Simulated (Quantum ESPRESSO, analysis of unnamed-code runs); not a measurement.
# MgF2 (P4_2/mnm), nudged elastic band: F_i by the interstitialcy path (q = −1) (Quantum ESPRESSO)

How high is the barrier when F changes place in MgF2 (P4_2/mnm)? The case: F_i by the interstitialcy path, charge −1, in a cell of 72 host atoms with 1 F put in.

Program: Quantum ESPRESSO 7.5. Level of theory: Quantum ESPRESSO plane-wave DFT, PBEsol, GBRV 1.5 PBEsol potentials; nudged elastic band between two relaxed defect structures at fixed charge in a uniform background. Results are calculated unless marked as measured.

Most raw output is cut from this account.

## (1) The structure

The cell holds 73 atoms: 24 Mg and 49 F. Cell: a = 9.195 Å, b = 9.195 Å, c = 9.131 Å, α = 90.0°, β = 90.0°, γ = 90.0°. It derives from MgF2 (space group P4_2/mnm). Nearest the centre at fractional (0.194, 0.421, 0.169): F73 at 0.89 Å, F6 at 0.89 Å, Mg1 at 1.63 Å, F9 at 2.15 Å, F3 at 2.20 Å, Mg26 at 2.41 Å, Mg20 at 2.47 Å, F22 at 2.49 Å. The cell carries charge −1.

The cell's shortest repeat is 9.1 Å.

## (2) Relaxation of the start point, charge −1

The ends come first: from an unrelaxed start the top is counted from too high an energy, and the barrier comes out too low. Small random displacements break the symmetry of the ideal sites, so that the defect can distort if it gains by it. The charge of −1 is set by the electron count, and a uniform background keeps the cell neutral.

Contents of pw.in:

```
&CONTROL
  calculation = 'relax'
  prefix = 'pwscf'
  outdir = './tmp'
  pseudo_dir = './pseudo'
  tprnfor = .true.
  disk_io = 'low'
  nstep = 70
  forc_conv_thr = 0.00078
  etot_conv_thr = 0.0001
/
&SYSTEM
  ibrav = 0
  nat = 73
  ntyp = 2
  ecutwfc = 36
  ecutrho = 288
  nbnd = 296
  occupations = 'fixed'
  tot_charge = -1
  nosym = .true.
/
&ELECTRONS
  conv_thr = 7d-08
  electron_maxstep = 100
  mixing_beta = 0.5
/
&IONS
  ion_dynamics = 'bfgs'
/
ATOMIC_SPECIES
Mg    24.3050 mg_pbesol_v1.4.uspp.F.UPF
F     18.9984 f_pbesol_v1.4.uspp.F.UPF
CELL_PARAMETERS angstrom
   9.1949209692    0.0000000000    0.0000000000
   0.0000000000    9.1949209692    0.0000000000
   0.0000000000    0.0000000000    9.1306547916
ATOMIC_POSITIONS crystal
Mg     0.2500098987    0.2524039264    0.1644452254
Mg    -0.0020633081   -0.0010533736   -0.0023136004
F      0.3486812712    0.3516038964   -0.0011317025
F      0.3991220454    0.1003865612    0.1680185953
F      0.1518231518    0.1482156957   -0.0001025864
F      0.0999787726    0.3986821414    0.1657156894
Mg     0.2478932736    0.2485710758    0.4979448271
Mg    -0.0005822716   -0.0031392002    0.3340099274
[... 61 atom lines left out ...]
F      0.8988728807    0.5997935507    0.8317697371
F      0.6514341204    0.6529402806    0.6637407751
F      0.5953063492    0.9018539216    0.8334019195
F      0.2879447023    0.4404413566    0.1681496511
K_POINTS gamma
```

Run with:

```sh
OMP_NUM_THREADS=1 mpirun -n 4 pw.x -in pw.in > pw.out
```

Run time: 23 min. Hardware: 4 MPI ranks of Intel Xeon Platinum 8259CL at 2.50GHz (Skylake/Cascade Lake), shared host; peak memory 1.5 GiB.

The steps of the relaxation (22 of 33):

```csv
step,energy less that of the first step (eV)
0,0.0000
2,-6.8005
3,-7.4053
5,-7.7519
6,-7.8694
8,-7.9871
9,-8.0290
11,-8.0947
12,-8.1182
14,-8.1504
15,-8.1624
17,-8.1780
18,-8.1820
20,-8.1879
21,-8.1904
23,-8.1943
24,-8.1961
26,-8.1993
27,-8.2006
29,-8.2026
30,-8.2034
32,-8.2044
```

The atoms that moved most (Å):

```csv
atom,dx,dy,dz,length
F22,0.801,0.733,-0.018,1.086
F73,0.279,0.586,0.008,0.649
F9,0.153,-0.202,0.190,0.317
F3,0.142,-0.212,-0.142,0.292
F59,0.168,-0.148,-0.161,0.275
Mg19,0.143,-0.205,0.002,0.250
F6,-0.219,-0.089,0.006,0.237
Mg55,-0.214,-0.057,-0.001,0.222
```

Neighbours of F73 at the end:

```csv
atom,distance (Å)
Mg19,2.141
Mg62,2.144
Mg56,2.179
F22,2.211
Mg1,2.228
F9,2.371
F3,2.380
F6,2.466
```

Read from the output:

```
highest filled level                                                                              : 3.406 eV
lowest empty level                                                                                : 9.469 eV
r.m.s. move of the farther half of the atoms                                                      : 0.08880 Å
largest move from the ideal geometry of this structure, a common shift of the far atoms taken out : 1.081 Å
```

The relaxation gained 8.204 eV and ended with a largest force component of 0.019 eV/Å.

## (3) Relaxation of the end point, charge −1

The end point is relaxed in the same cell and settings, so that the two energies compare. Atoms more than 3.2 Å from the middle of the hop start where the first relaxation left them, the nearer ones on or close to their ideal places, with small random displacements.

Contents of pw.in:

```
&CONTROL
  calculation = 'relax'
  prefix = 'pwscf'
  outdir = './tmp'
  pseudo_dir = './pseudo'
  tprnfor = .true.
  disk_io = 'low'
  nstep = 70
  forc_conv_thr = 0.00078
  etot_conv_thr = 0.0001
/
&SYSTEM
  ibrav = 0
  nat = 73
  ntyp = 2
  ecutwfc = 36
  ecutrho = 288
  nbnd = 296
  occupations = 'fixed'
  tot_charge = -1
  nosym = .true.
/
&ELECTRONS
  conv_thr = 7d-08
  electron_maxstep = 100
  mixing_beta = 0.5
/
&IONS
  ion_dynamics = 'bfgs'
/
ATOMIC_SPECIES
Mg    24.3050 mg_pbesol_v1.4.uspp.F.UPF
F     18.9984 f_pbesol_v1.4.uspp.F.UPF
CELL_PARAMETERS angstrom
   9.1949209692    0.0000000000    0.0000000000
   0.0000000000    9.1949209692    0.0000000000
   0.0000000000    0.0000000000    9.1306547916
ATOMIC_POSITIONS crystal
Mg     0.2490887299    0.2498996577    0.1660774860
Mg     0.0021012727   -0.0015466525    0.0037225018
F      0.3488960202    0.3476871905   -0.0005739121
[... 1 atom line left out ...]
F      0.1505352818    0.1518747752    0.0004023596
[... 3 atom lines left out ...]
F      0.3486178208    0.3482790120    0.3343929417
[... 1 atom line left out ...]
F      0.1508981351    0.1505346637    0.3331820534
[... 7 atom lines left out ...]
Mg     0.2509257893    0.7497061224    0.1671593238
Mg     0.0001552504    0.4989284877    0.0001033812
[... 1 atom line left out ...]
F      0.4012181276    0.5983864934    0.1677235203
F      0.1516884299    0.6514521871    0.0010699107
[... 2 atom lines left out ...]
Mg     0.0010226801    0.5001684064    0.3336651137
[... 2 atom lines left out ...]
F      0.1511095742    0.6510763219    0.3342984868
[... 43 atom lines left out ...]
F      0.0976430413    0.4014264898    0.1672854251
K_POINTS gamma
```

Wall time 23 min (4 MPI ranks); peak memory 1.5 GiB.

Relaxation path (22 of 36):

```csv
step,energy less that of the first step (eV)
0,0.0000
2,-6.8758
3,-7.5782
5,-8.0199
7,-8.2670
8,-8.3396
10,-8.4601
12,-8.5350
13,-8.5567
15,-8.5869
17,-8.6042
18,-8.6081
20,-8.6133
22,-8.6174
23,-8.6191
25,-8.6227
27,-8.6260
28,-8.6273
30,-8.6294
32,-8.6309
33,-8.6313
35,-8.6320
```

The atoms that moved most (Å):

```csv
atom,dx,dy,dz,length
F58,0.787,0.722,0.043,1.069
F6,0.260,0.606,0.003,0.659
Mg55,0.313,-0.116,0.010,0.334
F39,0.189,-0.215,-0.138,0.318
F59,-0.229,0.166,0.114,0.304
F45,0.181,-0.196,0.133,0.298
F29,0.166,-0.165,0.137,0.271
F65,-0.208,0.136,-0.108,0.271
```

Neighbours of F73 at the end:

```csv
atom,distance (Å)
Mg1,1.977
Mg26,1.981
Mg20,1.981
F58,2.719
F6,2.721
F45,2.785
F5,2.786
F11,2.787
F39,2.787
F23,2.787
F3,2.788
F9,2.788
F29,2.790
```

Numbers from this step:

```yaml
highest_filled_level: 3.411 eV
lowest_empty_level: 9.469 eV
r_m_s_move_of_the_farther_half_of_the_atoms: 0.06124 Å
largest_move_from_the_ideal_geometry_of_this_structure_a_common_shift_of_the_far_atoms_taken_out: 1.090 Å
```

The relaxation gained 8.632 eV and ended with a largest force component of 0.017 eV/Å. The end lies within 1 meV of the start.

## (4) Nudged elastic band, charge −1

3 movable images are laid between the ends by interpolation. Each image feels the true force across the path and a spring force along it. The highest image is set to climb to the top of the path.

This step: Quantum ESPRESSO plane-wave DFT, PBEsol, GBRV 1.5 PBEsol potentials; nudged elastic band between two relaxed defect structures at fixed charge in a uniform background.

Contents of neb.in:

```
BEGIN
BEGIN_PATH_INPUT
&PATH
  restart_mode = 'from_scratch'
  string_method = 'neb'
  nstep_path = 45
  ds = 1.5
  opt_scheme = 'broyden'
  num_of_images = 5
  k_max = 0.3
  k_min = 0.2
  CI_scheme = 'auto'
  path_thr = 0.06
/
END_PATH_INPUT
BEGIN_ENGINE_INPUT
&CONTROL
  prefix = 'pwscf'
  outdir = './tmp'
  pseudo_dir = './pseudo'
  disk_io = 'low'
/
&SYSTEM
  ibrav = 0
  nat = 73
  ntyp = 2
  ecutwfc = 36
  ecutrho = 288
  nbnd = 296
  occupations = 'fixed'
  tot_charge = -1
  nosym = .true.
/
&ELECTRONS
  conv_thr = 7d-08
  electron_maxstep = 100
  mixing_beta = 0.5
/
ATOMIC_SPECIES
Mg    24.3050 mg_pbesol_v1.4.uspp.F.UPF
F     18.9984 f_pbesol_v1.4.uspp.F.UPF
CELL_PARAMETERS angstrom
   9.1949209692    0.0000000000    0.0000000000
   0.0000000000    9.1949209692    0.0000000000
   0.0000000000    0.0000000000    9.1306547916
BEGIN_POSITIONS
FIRST_IMAGE
ATOMIC_POSITIONS crystal
Mg     0.2567706148    0.2698914325    0.1669659231
Mg     0.0007782883   -0.0039103733    0.0036539438
F      0.3641754688    0.3285660106   -0.0167380340
F      0.3962271885    0.1002716611    0.1665958173
F      0.1503956624    0.1517105474    0.0026589554
F      0.0761485706    0.3889665051    0.1663736310
Mg     0.2471782548    0.2424785261    0.5012762815
Mg     0.0006767573   -0.0040287975    0.3294666301
F      0.3654195822    0.3263819563    0.3509258823
F      0.3956660729    0.0879185566    0.5066398358
F      0.1500652418    0.1517817044    0.3306353422
F      0.0977917843    0.3981263098    0.4962311529
Mg     0.2473720858    0.2429956345    0.8323948021
Mg    -0.0074228648    0.0030090283    0.6665662941
F      0.3424374959    0.3472626090    0.6666655582
F      0.3963983832    0.0889628297    0.8268978767
F      0.1438068757    0.1515418209    0.6669394186
F      0.0975466410    0.3981007293    0.8367413921
Mg     0.2646733854    0.7308410038    0.1665583345
Mg    -0.0066292358    0.5005708451    0.0004315486
F      0.3411753696    0.8514291054   -0.0033751972
F      0.4856542259    0.6768073846    0.1641914991
F      0.1457804496    0.6522486533   -0.0024309339
F      0.1012848700    0.8945822657    0.1665851829
Mg     0.2448212365    0.7504480693    0.4998062795
Mg    -0.0063649320    0.5005350518    0.3324951296
F      0.3423597640    0.8502891516    0.3361516460
F      0.3967312725    0.5987332117    0.4965861021
F      0.1447793067    0.6532516778    0.3359228282
F      0.0940997604    0.9023833099    0.5030798445
Mg     0.2446348945    0.7503600026    0.8333660019
Mg     0.0032843457    0.4937154404    0.6664556162
F      0.3474067783    0.8427344487    0.6666723069
F      0.3971165154    0.5991301549    0.8365448414
F      0.1517547123    0.6480713324    0.6664527217
F      0.0935990173    0.9019415932    0.8300401175
Mg     0.7464810021    0.2488092543    0.1666000398
Mg     0.4939914314    0.0021464565    0.0006245221
F      0.8421508618    0.3487595593   -0.0020006726
F      0.8978599110    0.0963109749    0.1665740993
F      0.6455517486    0.1537760104   -0.0018719494
F      0.5953695978    0.4018414253    0.1665874559
Mg     0.7445610626    0.2509835001    0.4999346816
Mg     0.4940326905    0.0023697553    0.3328003306
F      0.8422579831    0.3487612730    0.3350386003
F      0.8974957545    0.0979709893    0.4965268452
F      0.6456666644    0.1538787835    0.3352410303
F      0.5956111569    0.4025867334    0.5036132721
Mg     0.7443763852    0.2508367401    0.8332763187
Mg     0.5014066788   -0.0085513626    0.6667174789
F      0.8489260906    0.3444268159    0.6666893795
F      0.8972691049    0.0978393230    0.8365901310
F      0.6501241456    0.1469794258    0.6665081574
F      0.5951829841    0.4022244075    0.8296330855
Mg     0.7289780532    0.7414582001    0.1662157152
Mg     0.4922022955    0.5049124661    0.0069038809
F      0.8457317618    0.8457909374    0.0019651371
F      0.8958862905    0.5991193969    0.1666032096
F      0.6679723125    0.6335324315   -0.0155372088
F      0.6061708483    0.9190239173    0.1667330819
Mg     0.7524475646    0.7484363275    0.5004763154
Mg     0.4914779207    0.5040869293    0.3262726020
F      0.8458219176    0.8454100420    0.3309616071
F      0.9055819259    0.5980453754    0.5057138408
F      0.6658800973    0.6346788397    0.3477414877
F      0.5974298725    0.8982348488    0.4963158994
Mg     0.7528594353    0.7486922916    0.8321726325
Mg     0.4954206477    0.5003755952    0.6665756039
F      0.8445733424    0.8510858147    0.6662596635
F      0.9064180123    0.5986986329    0.8270557701
F      0.6477881143    0.6540266415    0.6664977360
F      0.5972191605    0.8979384676    0.8370544263
F      0.3182700310    0.5042261698    0.1689923471
INTERMEDIATE_IMAGE
ATOMIC_POSITIONS crystal
Mg     0.2540141845    0.2626255436    0.1668437485
Mg    -0.0009690794   -0.0020931568    0.0027864279
[... 71 atom lines left out ...]
INTERMEDIATE_IMAGE
ATOMIC_POSITIONS crystal
Mg     0.2524110425    0.2562405234    0.1667454521
Mg    -0.0025531404   -0.0004068974    0.0020198989
[... 71 atom lines left out ...]
INTERMEDIATE_IMAGE
ATOMIC_POSITIONS crystal
Mg     0.2504633497    0.2526058401    0.1666628663
Mg    -0.0041406564    0.0012412706    0.0012563180
[... 71 atom lines left out ...]
LAST_IMAGE
ATOMIC_POSITIONS crystal
Mg     0.2465358391    0.2497187820    0.1665712770
Mg    -0.0058666602    0.0030464231    0.0004495615
F      0.3421547041    0.3497834017   -0.0019315942
[... 1 atom line left out ...]
F      0.1458141694    0.1545902281   -0.0019995177
F     -0.1823645953    0.5059106266    0.1627452929
[... 2 atom lines left out ...]
F      0.3420080088    0.3496808350    0.3353157376
[... 1 atom line left out ...]
F      0.1457388488    0.1544255953    0.3349748873
[... 7 atom lines left out ...]
Mg     0.2287461635    0.7418341440    0.1671921132
Mg    -0.0089923890    0.5044424527    0.0068186220
[... 2 atom lines left out ...]
F      0.1654957506    0.6353586442   -0.0147295402
[... 2 atom lines left out ...]
Mg    -0.0076518680    0.5055491537    0.3265158023
[... 2 atom lines left out ...]
F      0.1689359542    0.6334805604    0.3493735111
[... 43 atom lines left out ...]
F      0.0947285665    0.4019740686    0.1665919942
END_POSITIONS
K_POINTS gamma
END_ENGINE_INPUT
END
```

Run with:

```sh
OMP_NUM_THREADS=1 mpirun -n 4 neb.x -ni 2 -inp neb.in > neb.out
```

It took 86 min on 4 MPI ranks; peak memory 2.4 GiB; 5.7 h of CPU time.

The path, image by image:

```csv
image,path (Å),energy (eV),"F6: x, y, z (Å)"
0,0.000,0.0000,"0.700, 3.577, 1.519"
1,2.072,0.0158,"-0.050, 2.988, 1.511"
2,3.724,0.8871,"-0.924, 3.733, 1.521"
3,4.561,0.3822,"-1.338, 4.149, 1.518"
4,5.585,-0.0008,"-1.677, 4.652, 1.486"
```

Numbers from this step:

| Property | Result |
| --- | --- |
| barrier forward | 0.8871 eV |
| barrier backward | 0.8879 eV |
| end less start | -7.55e-4 eV |
| hop length | 2.260 Å |

The band met its tolerance of 0.06 eV/Å after 27 iterations, with image 2 on top (the start counts as 0). F6, which moves farthest between the ends, has 3 Mg at 1.98 Å nearest at the start and 3 Mg at 1.87 to 1.93 Å and 2 F at 2.14 Å at the top. In at least one step between neighbouring images a covalent bond changes partner or an atom goes far. The images sample such a step coarsely, so the top may lie higher.

## (5) Summary of results

| Item | Value |
| --- | --- |
| barrier forward | 0.89 eV (in doubt, see below) |
| barrier backward | 0.89 eV |
| end less start | 0.00 eV |
| hop length | 2.26 Å |
| band iterations, as the log counts them | 27 |

**Reading.** The top of the band lies 0.89 eV above the start and 0.89 eV above the end. In at least one step between neighbouring images a covalent bond changes partner or an atom goes far. The images sample such a step coarsely, so the top may lie higher. At the top F6 stands 1.87 Å from its nearest Mg, 0.11 Å closer than at the start. The move is shared: F6 goes 2.61 Å and F73, whose hop length is listed, 2.26 Å. The order of the top as a saddle was not checked for all atoms, so a bent path could be lower. No image-charge correction is applied; it largely cancels along a path if the charge stays localised alike. Keep in mind: sampling at the zone centre alone can move energies of charged and open-shell states by tenths of an eV or more in cells of this size. The cutoff of 36 Ry is under the 40 Ry advised for these potentials.

[Logs are printed without paths, hosts, clocks, repeated set-up lines and the standing remarks that a program may print on its own settings, such as how far it seeks lower states.]

[Hosts, paths, dates, database ids (printed as entryN), source tags and the programs' standing remarks are cut or masked in the printed files.]
